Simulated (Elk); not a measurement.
# Which kernel shows the exciton? All-electron spectra of NaI (Fm-3m), part 2 of 2

Wanted: ε₂ and ε(0) of NaI (Fm-3m) at five levels, with cost.

Elk 11.2.3 (patched build); PBE with a scissors shift, linear response and BSE, all-electron APW+lo. Known limits of the many-body steps: not at the basis limit; bindings not settled in the k mesh.

So far. Step 8 (Adiabatic LDA kernel): ε(0) = 2.85, tallest peak 5.80 at 8.01 eV. Step 10 (BSE): ε(0) = 3.19, tallest peak 11.8 at 5.71 eV; lowest state 4.766 eV.

## Step 11: BSE, triplet (no exchange term)

Level of this step: Bethe-Salpeter equation on PBE with a scissors shift, all-electron APW+lo (Elk).

File elk.in:

```
tasks
  185
  186
  187

xctype
  20

rgkmax
  8.5

gmaxvr
  18.0

lmaxapw
  10

lmaxo
  8

nxlo
  2

lorbcnd
  .true.

autolinengy
  .true.

tshift
  .false.

ngridk
  4 4 4

vkloff
  0.05 0.15 0.25

nempty
  10

swidth
  0.00551

scissor
  0.06934

gmaxrf
  2.5

wplot
  290 100 0
  0.0 0.5338

optcomp
  1 1
  2 2
  3 3

nvbse
  3

ncbse
  3

hxbse
  .false.

sppath
  './'

avec
  0.0000000000 6.1159096297 6.1159096297
  6.1159096297 -0.0000000000 6.1159096297
  6.1159096297 6.1159096297 -0.0000000000

atoms
  2
  'Na.in'
  1
  0.0000000000 0.0000000000 0.0000000000
  'I.in'
  1
  0.5000000000 0.5000000000 0.5000000000
```

Started as:

```console
$ OMP_NUM_THREADS=4 elk > log
```

Numbers of over 12 decimals in the logs are rounded to 6 here.

Log:

```text
┌─────────────────────────────────┐
│ Elk code version 11.2.3 started │
└─────────────────────────────────┘

Info(readinput): the functional depends on the density's gradient
 muffin-tin radial points multiplied by    2.00000
 (not where nrmtscf is given)

┌────────────────────┐
│ Current task : 185 │
└────────────────────┘

Info(writehmlbse): setting up BSE Hamiltonian matrix
Info(hmldbse): 1 of 64 k-points
Info(hmldbse): 2 of 64 k-points
[... further progress lines ...]

Info(writehmlbse): BSE Hamiltonian matrix written to HMLBSE.OUT

┌────────────────────┐
│ Current task : 186 │
└────────────────────┘
Info(writeevbse): diagonalising the BSE Hamiltonian matrix

Info(writeevbse):
 BSE eigenvectors and eigenvalues written to EVBSE.OUT
 BSE eigenvalues written to EIGVAL_BSE.OUT

┌────────────────────┐
│ Current task : 187 │
└────────────────────┘

Info(dielectric_bse):
 dielectric tensor written to EPSILON_BSE_ij.OUT
 for components
  i = 1, j = 1
  i = 2, j = 2
  i = 3, j = 3

┌──────────────────┐
│ Elk code stopped │
└──────────────────┘
```

It took 42 s on 4 threads of Arm Neoverse V1, shared host; peak memory 0.17 GiB; 2.8 min of CPU time.

The lowest triplet lies at 4.725 eV; without spin-orbit coupling triplets are dark, so no spectrum is read.

## Step 12: BSE, no direct term

elk.in, as its differences from that of step 11:

```diff
@@ -65,3 +65,3 @@
 
-hxbse
+hdbse
   .false.
```

Started as:

```console
$ OMP_NUM_THREADS=4 elk > log
```

Log:

```text
┌─────────────────────────────────┐
│ Elk code version 11.2.3 started │
└─────────────────────────────────┘

Info(readinput): the functional depends on the density's gradient
 muffin-tin radial points multiplied by    2.00000
 (not where nrmtscf is given)

┌────────────────────┐
│ Current task : 185 │
└────────────────────┘

Info(writehmlbse): setting up BSE Hamiltonian matrix
Info(hmlxbse): 1 of 64 k-points
Info(hmlxbse): 2 of 64 k-points
[... further progress lines ...]

Info(writehmlbse): BSE Hamiltonian matrix written to HMLBSE.OUT

┌────────────────────┐
│ Current task : 186 │
└────────────────────┘
Info(writeevbse): diagonalising the BSE Hamiltonian matrix

Info(writeevbse):
 BSE eigenvectors and eigenvalues written to EVBSE.OUT
 BSE eigenvalues written to EIGVAL_BSE.OUT

┌────────────────────┐
│ Current task : 187 │
└────────────────────┘

Info(dielectric_bse):
 dielectric tensor written to EPSILON_BSE_ij.OUT
 for components
  i = 1, j = 1
  i = 2, j = 2
  i = 3, j = 3

┌──────────────────┐
│ Elk code stopped │
└──────────────────┘
```

Run time: 12 s. Hardware: 4 threads; peak memory 0.18 GiB.

ε(0) = 2.61, tallest peak 7.14 at 10.97 eV; lowest state 5.662 eV.

## Step 13: BSE, fewer transitions

elk.in, as its differences from that of step 12:

```diff
@@ -60,9 +60,6 @@
 nvbse
-  3
+  2
 
 ncbse
-  3
-
-hdbse
-  .false.
+  2
```

Started as:

```console
$ OMP_NUM_THREADS=4 elk > log
```

Log:

```text
┌─────────────────────────────────┐
│ Elk code version 11.2.3 started │
└─────────────────────────────────┘

Info(readinput): the functional depends on the density's gradient
 muffin-tin radial points multiplied by    2.00000
 (not where nrmtscf is given)

┌────────────────────┐
│ Current task : 185 │
└────────────────────┘

Info(writehmlbse): setting up BSE Hamiltonian matrix
Info(hmlxbse): 1 of 64 k-points
Info(hmlxbse): 2 of 64 k-points
[... further progress lines ...]

Info(writehmlbse): BSE Hamiltonian matrix written to HMLBSE.OUT

┌────────────────────┐
│ Current task : 186 │
└────────────────────┘
Info(writeevbse): diagonalising the BSE Hamiltonian matrix

Info(writeevbse):
 BSE eigenvectors and eigenvalues written to EVBSE.OUT
 BSE eigenvalues written to EIGVAL_BSE.OUT

┌────────────────────┐
│ Current task : 187 │
└────────────────────┘

Info(dielectric_bse):
 dielectric tensor written to EPSILON_BSE_ij.OUT
 for components
  i = 1, j = 1
  i = 2, j = 2
  i = 3, j = 3

┌──────────────────┐
│ Elk code stopped │
└──────────────────┘
```

Wall time 34 s (4 threads); peak memory 0.18 GiB; 2.5 min of CPU time.

ε(0) = 2.69, tallest peak 12.4 at 5.81 eV; lowest state 4.794 eV.

## Step 14: BSE, beyond Tamm-Dancoff

elk.in, as its differences from that of step 13:

```diff
@@ -60,6 +60,9 @@
 nvbse
-  2
+  3
 
 ncbse
-  2
+  3
+
+bsefull
+  .true.
```

Started as:

```console
$ OMP_NUM_THREADS=4 elk > log
```

Log:

```text
┌─────────────────────────────────┐
│ Elk code version 11.2.3 started │
└─────────────────────────────────┘

Info(readinput): the functional depends on the density's gradient
 muffin-tin radial points multiplied by    2.00000
 (not where nrmtscf is given)

┌────────────────────┐
│ Current task : 185 │
└────────────────────┘

Info(writehmlbse): setting up BSE Hamiltonian matrix
Info(hmlxbse): 1 of 64 k-points
Info(hmlxbse): 2 of 64 k-points
[... further progress lines ...]

Info(writehmlbse): BSE Hamiltonian matrix written to HMLBSE.OUT

┌────────────────────┐
│ Current task : 186 │
└────────────────────┘
Info(writeevbse): diagonalising the BSE Hamiltonian matrix

Info(writeevbse):
 BSE eigenvectors and eigenvalues written to EVBSE.OUT
 BSE eigenvalues written to EIGVAL_BSE.OUT

┌────────────────────┐
│ Current task : 187 │
└────────────────────┘

Info(dielectric_bse):
 dielectric tensor written to EPSILON_BSE_ij.OUT
 for components
  i = 1, j = 1
  i = 2, j = 2
  i = 3, j = 3

┌──────────────────┐
│ Elk code stopped │
└──────────────────┘
```

Elapsed: 88 s, on 4 threads; peak memory 0.2 GiB.

ε(0) = 3.19, tallest peak 11.8 at 5.71 eV; lowest state 4.766 eV.

## Step 15: BSE, a keyword of another program

elk.in, as its differences from that of step 14:

```diff
@@ -65,4 +65,4 @@
 
-bsefull
-  .true.
+nbandso
+  4
```

Started as:

```console
$ OMP_NUM_THREADS=4 elk > log
```

Log:

```text
┌─────────────────────────────────┐
│ Elk code version 11.2.3 started │
└─────────────────────────────────┘

Error(readinput): invalid block name : nbandso
```

Run time: 0.01 s. Hardware: 4 threads; peak memory 0.05 GiB.

The run stopped with an error after 0.01 s.

The program's words: Error(readinput): invalid block name : nbandso

The fault put into this input: a keyword that this program doesn't know.

## Step 16: The spectra together

All on the shifted 4×4×4 mesh, broadened by 0.15 eV. Times are wall times on 4 threads of Arm Neoverse V1, shared host, good to a factor of about two. BSE times leave out the screening step.

| level | ε(0) | tallest peak (eV) | height | lowest state (eV) | binding (eV) | time |
| --- | --- | --- | --- | --- | --- | --- |
| independent particles | 3.20 | 8.01 | 7.86 | - | - | 2.2 s |
| RPA with local fields | 2.72 | 8.06 | 5.31 | - | - | 7.4 s |
| bootstrap kernel | 3.15 | 7.01 | 9.43 | - | - | 7.5 s |
| adiabatic LDA kernel | 2.85 | 8.01 | 5.80 | - | - | 9.8 s |
| BSE | 3.19 | 5.71 | 11.8 | 4.766 | 0.889 | 51 s |
| BSE, triplet (no exchange term) | - | - | - | 4.725 | 0.930 | 42 s |
| BSE, no direct term | 2.61 | 10.97 | 7.14 | 5.662 | -0.007 | 12 s |
| BSE, fewer transitions | 2.69 | 5.81 | 12.4 | 4.794 | 0.861 | 34 s |
| BSE, beyond Tamm-Dancoff | 3.19 | 5.71 | 11.8 | 4.766 | 0.889 | 88 s |

## Step 17: Summary of results

```json
{
 "PBE gap": "3.64 eV",
 "TB09 gap": "5.53 eV (loop not fully converged; the shift rests on it)",
 "lowest exciton, BSE": "4.77 eV (not settled in the k mesh)",
 "kernel nearest to BSE": "bootstrap kernel"
}
```

Judged by the weight under ε₂ up to 1 eV above the direct gap, bootstrap kernel comes nearest to BSE (31 % of it); the others hold 13 % (independent particles), 13 % (adiabatic LDA kernel) and 11 % (RPA with local fields). BSE puts the lowest exciton at 4.77 eV, 0.89 eV under the least direct gap on this mesh; one mesh cell's Coulomb term is 0.92 eV, so the binding is not shown settled. Local fields lower ε(0) from 3.20 to 2.72. BSE gives 3.19 from its narrow window of bands, against 2.61 without the direct term. No kernel puts its tallest peak under the direct gap; smaller peaks under it are not judged by this test. The variant «triplet (no exchange term)» moves the lowest state by −0.041 eV. The variant «no direct term» moves the lowest state by +0.897 eV. The variant «fewer transitions» moves the lowest state by +0.029 eV. The variant «beyond Tamm-Dancoff» moves the lowest state by under 1 meV. The mesh is coarse, so peak shapes are jagged and only trends between levels carry over. The shifted mesh breaks the symmetry, so axes that should agree can differ.

[Paths, hosts, dates, memory and timing lines, banners, echoed tables and standing remarks are left out of the program output.]

[Logs are printed without paths, hosts, clocks, repeated set-up lines and the standing remarks that a program may print on its own settings, such as how far it seeks lower states.]

[Runs of the session that timed out or met a known fault of the program may be left out.]

[Hosts, paths, dates, database ids (printed as entryN), source tags and the programs' standing remarks are cut or masked in the printed files.]
